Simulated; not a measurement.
# Lu4Zr3O12 (P-1): relaxation for a chemical potential

A reference phase for chemical potentials: Lu4Zr3O12 (P-1).

Method: plane-wave PAW DFT, r2SCAN; relaxation of a reference phase for chemical potentials; PAW set soft_1.

### Step 1. The starting structure

The cell holds 19 atoms: 4 Lu, 3 Zr and 12 O. Cell: a = 6.250 Å, b = 6.259 Å, c = 6.367 Å, α = 99.6°, β = 99.1°, γ = 99.5°.

### Step 2. Reference phase

Lattice and positions are set free, within the symmetry that the program keeps.

File r2scan/input.yaml:

```yaml
crystal:
  lattice:
    - [6.2504039, 0.0, 0.0]
    - [-1.0295447, 6.1736575, 0.0]
    - [-1.0031857, -1.2480761, 6.1620206]
  atoms:
    - { symbol: Lu, position: [0.39149176, 0.69786909, 0.86449626] }
    - { symbol: Lu, position: [0.69049538, 0.86337281, 0.39033512] }
    - { symbol: Lu, position: [0.60850824, 0.30213091, 0.13550374] }
    - { symbol: Lu, position: [0.30950462, 0.13662719, 0.60966488] }
    - { symbol: Zr, position: [0.0, 0.0, 0.0] }
    - { symbol: Zr, position: [0.85225641, 0.3940019, 0.67754119] }
    - { symbol: Zr, position: [0.14774359, 0.6059981, 0.32245881] }
    - { symbol: O, position: [0.03964298, 0.67641924, 0.89782243] }
    - { symbol: O, position: [0.6828245, 0.92632974, 0.06028548] }
    - { symbol: O, position: [0.91691106, 0.07541958, 0.6862695] }
    - { symbol: O, position: [0.96035702, 0.32358076, 0.10217757] }
    - { symbol: O, position: [0.3171755, 0.07367026, 0.93971452] }
    - { symbol: O, position: [0.08308894, 0.92458042, 0.3137305] }
    - { symbol: O, position: [0.58404428, 0.18528738, 0.43110611] }
    - { symbol: O, position: [0.17452058, 0.42683145, 0.57359724] }
    - { symbol: O, position: [0.41616429, 0.57857923, 0.17815223] }
    - { symbol: O, position: [0.41595572, 0.81471262, 0.56889389] }
    - { symbol: O, position: [0.82547942, 0.57316855, 0.42640276] }
    - { symbol: O, position: [0.58383571, 0.42142077, 0.82184777] }
basis:
  ecutwfc: 500
  xc_grid: 2
hamiltonian:
  xc: r2scan
  pseudopotentials: { kind: paw, paw: { folder: soft_1 } }
kpoints:
  mp_grid: { grid: [5, 5, 5] }
scf:
  occupations: { method: fermi_dirac, width: 0.01 }
  max_iter: 150
output:
  forces: true
  stress: true
relax:
  f_tol: 0.01
  max_steps: 60
  cell: {}
checkpoint:
  write: "../r2scan.run"
  compress: false
  write_wavefunctions: false
  write_every: 100000
```

Run with:

```console
> dft run input.yaml --threads 4 --pin off --max-ram 6594MiB --backend cpu --events-out ev --progress --plain --runs-dir out
```

Numbers of over 12 decimals in the logs are rounded to 6 here.

The log of the run:

```text
[... repeated set-up lines and file paths are left out, and long positions are rounded to six places ...]
Engine: dft, aarch64-unknown-linux-gnu
Pseudopotentials: kind: paw
Pseudopotential: Lu, paw, valence charge 25, recommended cutoff 500 eV (meta_gga), soft_1/Lu.paw
Pseudopotential: Zr, paw, valence charge 12, recommended cutoff 500 eV (meta_gga), soft_1/Zr.paw
Pseudopotential: O, paw, valence charge 6, recommended cutoff 500 eV (meta_gga), soft_1/O.paw
Functional definition: r2SCAN
  parameter k0 = 0.174
  parameter k1 = 0.065
  parameter a1 = 4.9479
  exchange = r2scan_x(k0 = k0, k1 = k1, a1 = a1)
  correlation = r2scan_c
Crystal: 19 atoms, lattice volume = 237.779 Å³
Basis set: ecut = 500 eV, 6051 PW (Γ), exchange–correlation on 96×96×96 points (8 copies of the dense FFT grid, shifted against one another)
Bands: 125, of which v1, the nominal top of the filled ones, is band 104 counted from 1 (103 counted from 0)
Symmetry: 2 space group operations
Space group: P-1 (ITA 2), of the structure as read, at distance tolerance 6.2e-5 Å
k-points: 63 of 125
Non-local potential: Lu, projectors of the file, l = 0: 3, l = 1: 2, l = 2: 2, l = 3: 3
Non-local potential: Zr, projectors of the file, l = 0: 3, l = 1: 2, l = 2: 2, l = 3: 1
Non-local potential: O, projectors of the file, l = 0: 2, l = 1: 2, l = 2: 1
PAW form: soft (Blöchl's): semilocal exchange-correlation on the pseudo side does not see the compensation charge
PAW frozen core: Lu, regenerated for the run's functional (the file was generated under x = pbe(κ = 0.804, μ = 0.219515), c = pbe(β = 0.066725))
PAW frozen core: Zr, regenerated for the run's functional (the file was generated under x = pbe(κ = 0.804, μ = 0.219515), c = pbe(β = 0.066725))
PAW frozen core: O, regenerated for the run's functional (the file was generated under x = pbe(κ = 0.804, μ = 0.219515), c = pbe(β = 0.066725))
PAW one-centre angular grid: Lu, 974 points (default); XC on 160 Gauss nodes
PAW one-centre angular grid: Zr, 590 points (default); XC on 160 Gauss nodes
PAW one-centre angular grid: O, 302 points (default); XC on 160 Gauss nodes
Initial density: superposition of atomic densities (chi_scale 0.1, normalization cell, long waves kept (reshape's long-wave potential 0.09 eV rms))
Initial wavefunctions: pseudopotential atomic-orbital guess
Functional: x = r2scan, c = r2scan; τ floored in thin density (d = 2e-4 eV/Å³)
SCF iter   1: F=—  HF=-78432.550732 eV  |F-HF|=—  |Δ(HF+E_count)|=         —  Δρ=8.90e-2  dr2=2.36e1  dr2_τ=1.66e0  ethr=3.10e-3  ⟨swp⟩=5.0  Hψ=31774  notcnv=0  defer=27
preconditioner: auto → Resta (q_TF=auto, 2.668 Å⁻¹)  ε∞=4.7  [insulator: Δε(μ)=4.287 eV  Ē_g=17.399 eV  σ=0.010 eV  W_gap=1.00  n_scr=80 (ndim 8)  ℏωp=33.5 eV  f_vac=0.000  D(μ)=0.00/eV (n_scr^D=0)  ε∞_Penn≈4.7]
SCF iter   2: F=—  HF=-78428.124899 eV  |F-HF|=—  |Δ(HF+E_count)|=    4.43e0  Δρ=3.99e-2  dr2=5.17e0  dr2_τ=3.30e-1  ethr=3.10e-3  ⟨swp⟩=4.0  Hψ=17037  notcnv=0  defer=852
SCF iter   3: F=—  HF=-78427.118268 eV  |F-HF|=—  |Δ(HF+E_count)|=    1.01e0  Δρ=2.68e-2  dr2=2.26e0  dr2_τ=5.71e-2  ethr=2.49e-3  ⟨swp⟩=3.2  Hψ=13703  notcnv=0  defer=543
automatic band count: iteration 3 solves 120 bands in place of 125: the levels show a gap, and the empty bands left out lie too high to hold charge; the band table lists the bands solved (type scf.n_extra_bands for more)
SCF iter   4: F=—  HF=-78426.652707 eV  |F-HF|=—  |Δ(HF+E_count)|=   4.66e-1  Δρ=1.00e-2  dr2=2.02e-1  dr2_τ=1.23e-2  ethr=1.09e-3  ⟨swp⟩=4.4  Hψ=16781  notcnv=0  defer=502
SCF iter   5: F=—  HF=-78426.761884 eV  |F-HF|=—  |Δ(HF+E_count)|=   1.09e-1  Δρ=7.23e-3  dr2=1.09e-1  dr2_τ=1.46e-2  ethr=9.71e-5  ⟨swp⟩=4.1  Hψ=16707  notcnv=0  defer=506
SCF iter   6: F=—  HF=-78426.734967 eV  |F-HF|=—  |Δ(HF+E_count)|=   2.69e-2  Δρ=1.32e-3  dr2=4.46e-3  dr2_τ=4.94e-4  ethr=5.23e-5  ⟨swp⟩=3.0  Hψ=12840  notcnv=0  defer=506
SCF iter   7: F=—  HF=-78426.737884 eV  |F-HF|=—  |Δ(HF+E_count)|=   2.92e-3  Δρ=1.03e-3  dr2=1.80e-3  dr2_τ=3.24e-4  ethr=2.14e-6  ⟨swp⟩=4.0  Hψ=14987  notcnv=0  defer=506
SCF iter   8: F=—  HF=-78426.736884 eV  |F-HF|=—  |Δ(HF+E_count)|=   1.00e-3  Δρ=5.04e-4  dr2=4.64e-4  dr2_τ=7.27e-5  ethr=8.67e-7  ⟨swp⟩=2.2  Hψ=14121  notcnv=0  defer=506
SCF iter   9: F=—  HF=-78426.737158 eV  |F-HF|=—  |Δ(HF+E_count)|=   2.74e-4  Δρ=4.17e-4  dr2=3.30e-4  dr2_τ=6.30e-5  ethr=2.23e-7  ⟨swp⟩=2.0  Hψ=14165  notcnv=0  defer=506
SCF iter  10: F=—  HF=-78426.737072 eV  |F-HF|=—  |Δ(HF+E_count)|=   8.55e-5  Δρ=7.46e-5  dr2=1.14e-5  dr2_τ=2.19e-6  ethr=1.59e-7  ⟨swp⟩=2.0  Hψ=11867  notcnv=0  defer=506
SCF iter  11: F=—  HF=-78426.737128 eV  |F-HF|=—  |Δ(HF+E_count)|=   5.51e-5  Δρ=1.78e-5  dr2=6.92e-7  dr2_τ=8.31e-8  ethr=5.48e-9  ⟨swp⟩=2.0  Hψ=14107  notcnv=0  defer=506
SCF iter  12: F=—  HF=-78426.737128 eV  |F-HF|=—  |Δ(HF+E_count)|=   6.72e-7  Δρ=6.33e-6  dr2=8.14e-8  dr2_τ=7.04e-9  ethr=4.81e-11  ⟨swp⟩=4.8  Hψ=40421  notcnv=0
SCF iter  13: F=-78426.737128 eV  HF=-78426.737128 eV  |F-HF|=1.09e-8  |Δ(HF+E_count)|=   7.24e-8  Δρ=2.87e-6  dr2=1.63e-8  dr2_τ=1.39e-9  ethr=3.92e-11  ⟨swp⟩=5.0  Hψ=31814  notcnv=0
SCF 1 converged in 13 iterations: F = -78426.737128 eV  dr2 = 1.63e-8
  greatest PAW one-centre occupation: 1.005 electrons in one spin orbital (limit 2), on the Zr atom at site 4 (counted from 0), in its partial waves of l = 0
relax step   1: F+E_penalty+E_count = -78426.73712823 eV  Δ(F+E_penalty+E_count) = +0.000e0 eV  max|allowed force component| = 2.299e-1 eV/Å  Δτ_max = 0.0000 Å  P = +3.011 GPa  Ω = 237.779 Å³  (13 SCF iters, dr2 threshold 1.00e-7 eV, accepted)
[... the SCF cycles and remarks between the steps are left out from here to the last step ...]
relax step   2: F+E_penalty+E_count = -78426.78291547 eV  Δ(F+E_penalty+E_count) = -4.579e-2 eV  max|allowed force component| = 9.934e-2 eV/Å  Δτ_max = 0.0249 Å  P = -0.791 GPa  Ω = 242.797 Å³  energy of the carried Pulay correction = -4.039e-3 eV  (8 SCF iters, dr2 threshold 1.90e-6 eV, accepted)
relax step   3: F+E_penalty+E_count = -78426.79302916 eV  Δ(F+E_penalty+E_count) = -1.011e-2 eV  max|allowed force component| = 6.171e-2 eV/Å  Δτ_max = 0.0112 Å  P = -0.213 GPa  Ω = 241.955 Å³  energy of the carried Pulay correction = -3.367e-3 eV  (6 SCF iters, dr2 threshold 1.90e-6 eV, accepted)
relax step   4: F+E_penalty+E_count = -78426.79167359 eV  Δ(F+E_penalty+E_count) = +1.356e-3 eV  max|allowed force component| = 1.487e-1 eV/Å  Δτ_max = 0.0372 Å  P = +0.152 GPa  Ω = 241.783 Å³  energy of the carried Pulay correction = -3.230e-3 eV  (9 SCF iters, dr2 threshold 3.92e-7 eV, rejected (line search))
relax step   5: F+E_penalty+E_count = -78426.79718203 eV  Δ(F+E_penalty+E_count) = -4.153e-3 eV  max|allowed force component| = 3.722e-2 eV/Å  Δτ_max = 0.0179 Å  P = +0.128 GPa  Ω = 241.750 Å³  energy of the carried Pulay correction = -3.203e-3 eV  (13 SCF iters, accepted)
relax step   6: F+E_penalty+E_count = -78426.79788256 eV  Δ(F+E_penalty+E_count) = -7.005e-4 eV  max|allowed force component| = 1.213e-2 eV/Å  Δτ_max = 0.0112 Å  P = -0.012 GPa  Ω = 242.016 Å³  energy of the carried Pulay correction = -3.416e-3 eV  (8 SCF iters, dr2 threshold 1.52e-7 eV, accepted)
relax step   7: F+E_penalty+E_count = -78426.79792399 eV  Δ(F+E_penalty+E_count) = -4.143e-5 eV  max|allowed force component| = 6.171e-3 eV/Å  Δτ_max = 0.0008 Å  P = -0.003 GPa  Ω = 242.004 Å³  energy of the carried Pulay correction = -3.406e-3 eV  (7 SCF iters, dr2 threshold 9.20e-9 eV, accepted)
Initial wavefunctions: pseudopotential atomic-orbital guess (no wavefunctions were taken with the density)
iter 1 solved again at ethr=4.59e-8 eV; its pass at ethr=3.10e-3 eV (dr2=9.55e-5 eV) is discarded
SCF iter   1: F=—  HF=-78426.801214 eV  |F-HF|=—  |Δ(HF+E_count)|=         —  Δρ=8.54e-5  dr2=1.34e-6  dr2_τ=6.73e-6  ethr=4.59e-8  ⟨swp⟩=4.3  Hψ=64177  notcnv=0
SCF iter   2: F=—  HF=-78426.801291 eV  |F-HF|=—  |Δ(HF+E_count)|=   7.66e-5  Δρ=4.41e-5  dr2=4.00e-7  dr2_τ=1.11e-6  ethr=6.45e-10  ⟨swp⟩=2.0  Hψ=14267  notcnv=0
SCF iter   3: F=—  HF=-78426.801294 eV  |F-HF|=—  |Δ(HF+E_count)|=   3.22e-6  Δρ=1.02e-5  dr2=9.82e-8  dr2_τ=3.33e-8  ethr=1.92e-10  ⟨swp⟩=2.0  Hψ=14427  notcnv=0
SCF iter   4: F=—  HF=-78426.801294 eV  |F-HF|=—  |Δ(HF+E_count)|=   3.18e-8  Δρ=2.36e-6  dr2=8.11e-9  dr2_τ=1.97e-9  ethr=4.72e-11  ⟨swp⟩=2.0  Hψ=14427  notcnv=0
SCF iter   5: F=—  HF=-78426.801294 eV  |F-HF|=—  |Δ(HF+E_count)|=   2.01e-9  Δρ=1.30e-6  dr2=1.86e-9  dr2_τ=5.24e-10  ethr=3.90e-12  ⟨swp⟩=2.0  Hψ=11863  notcnv=0
SCF iter   6: F=—  HF=-78426.801294 eV  |F-HF|=—  |Δ(HF+E_count)|=   1.21e-9  Δρ=6.14e-7  dr2=6.35e-10  dr2_τ=1.10e-10  ethr=1.00e-12  ⟨swp⟩=2.0  Hψ=14427  notcnv=0
SCF iter   7: F=-78426.801294 eV  HF=-78426.801294 eV  |F-HF|=8.73e-11  |Δ(HF+E_count)|=  7.28e-11  Δρ=2.39e-7  dr2=9.64e-11  dr2_τ=5.89e-12  ethr=1.00e-12  ⟨swp⟩=4.0  Hψ=35543  notcnv=0
SCF 8 converged in 7 iterations: F = -78426.801294 eV  dr2 = 9.64e-11
relax step   8: F+E_penalty+E_count = -78426.80129431 eV  Δ(F+E_penalty+E_count) = -3.370e-3 eV  max|allowed force component| = 6.197e-3 eV/Å  Δτ_max = 0.0000 Å  P = -0.009 GPa  Ω = 242.004 Å³  stress off target by 1.81e-2 GPa  SCF on the basis re-selected at this cell (its energy is not comparable with the rows above)  (7 SCF iters)
basis re-selected at this cell: Δ(F+E_penalty+E_count) = -3.370e-3 eV, ΔP = -0.007 GPa vs the last step (what re-selecting the basis moved, of the pressure what is left beyond the Pulay correction that the steps carried, after the strain that the cell walked [...]
SCF converged after 7 iterations
Free energy (F): -78426.801294 eV
Harris-Foulkes:  -78426.801294 eV  (|F-HF|=8.73e-11)
Internal energy: -78426.801294 eV  (E = F + TS)
E sigma→0 (E₀):  -78426.801294 eV
Fermi energy:    13.193052 eV
--- Per-component energies (eV) ---
  E_band       = -175.065840
  E_kinetic    = 4682.547377
  E_local      = -33952.172917  (includes V_loc(G=0)·N_el)
  E_nonlocal   = 3530.904710
  E_hartree    = 14029.939852
  E_xc         = -2141.250217
  E_vxc        = -3005.077942  (∫ρ·V_xc dr)
  E_paw        = -40627.854524  (= ΣΔE_a)
  E_vpaw       = 328.795415  (= ΣTr[D̂ρ^β])
  E_aug_tail   = 0.003180  (compensation charges beyond the density's cutoff)
  E_vtau       = 180.055269  (kinetic-family band-sum trace: ∫τ·v_τ [+ j·A + Jᵃ·Aᵃ] dr)
  E_ewald      = -23950.733655
  E_core_change = 1.814900  (= ΣΔE_core)
  E_smearing   = -0.000000  (= −TS)
  E_closure    = -0.000000  (closes the sum)
  Σ components = -78426.801294   (vs F -78426.801294, Δ=0.00e0)
--- Forces (eV/Å), atoms counted from 1 ---
  atom   1  Lu     0.00185801     0.00336630     0.00187474
  atom   2  Lu     0.00156185     0.00327729    -0.00035036
  atom   3  Lu    -0.00185801    -0.00336630    -0.00187474
  atom   4  Lu    -0.00156185    -0.00327729     0.00035036
  atom   5  Zr     0.00000000     0.00000000     0.00000000
  atom   6  Zr    -0.00062394    -0.00619697    -0.00012381
  atom   7  Zr     0.00062394     0.00619697     0.00012381
  atom   8  O      0.00002305    -0.00282574    -0.00189040
  atom   9  O      0.00015227    -0.00087244    -0.00012401
  atom  10  O     -0.00109273     0.00234317    -0.00121475
  atom  11  O     -0.00002305     0.00282574     0.00189040
  atom  12  O     -0.00015227     0.00087244     0.00012401
  atom  13  O      0.00109273    -0.00234317     0.00121475
  atom  14  O      0.00031057     0.00242941     0.00189183
  atom  15  O      0.00020879     0.00022057    -0.00027790
  atom  16  O     -0.00024150    -0.00166885     0.00031663
  atom  17  O     -0.00031057    -0.00242941    -0.00189183
  atom  18  O     -0.00020879    -0.00022057     0.00027790
  atom  19  O      0.00024150     0.00166885    -0.00031663
  max |Σ_I F_I| component: 2.17e-19 eV/Å
--- Stress (GPa, compression-positive) ---
       -0.009461      -0.003164      -0.005398
       -0.003163      -0.011900      -0.004629
       -0.005398      -0.004629      -0.006264
  P = ⅓ Tr σ = -0.0092 GPa (-0.092 kbar)
--- Relaxed structure (7 steps of the walk, 6 accepted, 1 SCFs on fresh bases) ---
  F+E_penalty+E_count = -78426.80129431 eV   max|allowed force component| = 6.197e-3 eV/Å   (the final SCF, on the basis selected at the relaxed cell)
  cell:  # Å, volume = 242.0041 Å³
    - [6.266376, 0.0015481, 0.00295104]
    - [-1.030646, 6.202395, -0.010688]
    - [-1.003149, -1.264369, 6.227893]
  atoms:
    - { symbol: Lu, position: [0.389108, 0.698461, 0.865014] }
    - { symbol: Lu, position: [0.693071, 0.864500, 0.389297] }
    - { symbol: Lu, position: [0.610892, 0.301539, 0.134986] }
    - { symbol: Lu, position: [0.306929, 0.135500, 0.610703] }
    - { symbol: Zr, position: [0, 0, 0] }
    - { symbol: Zr, position: [0.850065, 0.395330, 0.674133] }
    - { symbol: Zr, position: [0.149935, 0.604670, 0.325867] }
    - { symbol: O, position: [0.033319, 0.676818, 0.891913] }
    - { symbol: O, position: [0.683856, 0.929474, 0.059659] }
    - { symbol: O, position: [0.918655, 0.079514, 0.688952] }
    - { symbol: O, position: [0.966681, 0.323182, 0.108087] }
    - { symbol: O, position: [0.316144, 0.070526, 0.940341] }
    - { symbol: O, position: [0.081345, 0.920486, 0.311048] }
    - { symbol: O, position: [0.583841, 0.186764, 0.431658] }
    - { symbol: O, position: [0.173658, 0.427923, 0.573866] }
    - { symbol: O, position: [0.415286, 0.580478, 0.178242] }
    - { symbol: O, position: [0.416159, 0.813236, 0.568342] }
    - { symbol: O, position: [0.826342, 0.572077, 0.426134] }
    - { symbol: O, position: [0.584714, 0.419522, 0.821758] }
```

Wall time 7.4 min (4 threads of Arm Neoverse V2, shared host); peak memory 2.4 GiB; 30 min of CPU time.

The steps of the relaxation:

```tsv
step	energy less that of the first step (eV)	largest force component (eV/Å)	pressure (GPa)	volume (Å³)
1	0.0000	0.2299	3.01	237.78
2	-0.0458	0.0993	-0.79	242.80
3	-0.0559	0.0617	-0.21	241.95
4	-0.0545	0.1487	0.15	241.78
5	-0.0601	0.0372	0.13	241.75
6	-0.0608	0.0121	-0.01	242.02
7	-0.0608	0.0062	0.00	242.00
8*	-0.0642	0.0062	-0.01	242.00
```

Relaxation steps marked * repeat the geometry before them on a plane-wave basis chosen anew for their cell, so energy and pressure can jump there. Relaxation step 4 was tried and not accepted.

Forces are held to the 2 operations that the run works with; a distortion that breaks them can't arise in this run.

```tsv
cell as run	before	after	change
a (Å)	6.250	6.266	+0.3 %
b (Å)	6.259	6.287	+0.5 %
c (Å)	6.367	6.434	+1.1 %
α (°)	99.64	99.79	+0.1 %
β (°)	99.07	98.95	-0.1 %
γ (°)	99.47	99.42	-0.0 %
volume (Å³/atom)	12.51	12.74	+1.8 %
```

The atoms that moved most (Å, as changes of fractional coordinates times the final cell):

```tsv
atom	dx	dy	dz	length
O8	-0.034	0.010	-0.037	0.051
O11	0.034	-0.010	0.037	0.051
O10	0.004	0.022	0.017	0.028
O13	-0.004	-0.022	-0.017	0.028
Zr7	0.012	-0.013	0.021	0.027
Zr6	-0.012	0.013	-0.021	0.027
O12	-0.004	-0.020	0.004	0.021
O9	0.004	0.020	-0.004	0.021
```

Final coordinates:

```xyz
19
Lattice="6.2664 0.0015 0.0030 -1.0306 6.2024 -0.0107 -1.0031 -1.2644 6.2279" Properties=species:S:1:pos:R:3 pbc="T T T"
Lu    0.8507    3.2390    5.3809
Lu    3.0615    4.8708    2.4173
Lu    3.3819    1.7005    0.8393
Lu    1.1711    0.0687    3.8028
Zr    0.0000    0.0000    0.0000
Zr    4.2431    1.6010    4.1967
Zr   -0.0105    3.3386    2.0234
O    -1.3835    3.0702    5.5476
O     3.2675    5.6906    0.3636
O     4.9836   -0.3765    4.2926
O     5.6161    1.8693    0.6726
O     0.9651   -0.7510    5.8565
O    -0.7510    5.3161    1.9276
O     3.0331    0.6135    2.6880
O     0.0715    1.9288    3.5699
O     1.8253    3.3756    1.1051
O     1.1995    4.3261    3.5321
O     4.1611    3.0107    2.6502
O     2.4073    1.5639    5.1151
```

This step gave:

```
energy per atom on the program's zero : -4127.7264 eV
```

The relaxation ends with a largest force component of 0.0062 eV/Å and a pressure of -0.01 GPa.

### Step 3. Summary of results

* formation energy from Lu (hcp), Zr (hcp) and O (O2 molecule): -3.826 eV/atom
* volume per atom, start and end: 12.51 and 12.74 Å³
* cell vectors at the end, lengths: 6.266, 6.287, 6.434 Å

In words: The cell grew by 1.8 % in volume. From the first step to the last the energy fell by 0.064 eV, across changes of basis, and the largest move was 0.05 Å (O8 and 1 other atom alike). The energy per atom is on the program's own zero and has a meaning only in differences between runs alike.

[Logs are printed without paths, hosts, clocks, repeated set-up lines and the standing remarks that a program may print on its own settings, such as how far it seeks lower states.]

[Elemental Th, Pa, Ac and Ra were run at their measured lattice, without relaxation.]

[Hosts, paths, dates, database ids (printed as entryN), source tags and the programs' standing remarks are cut or masked in the printed files.]
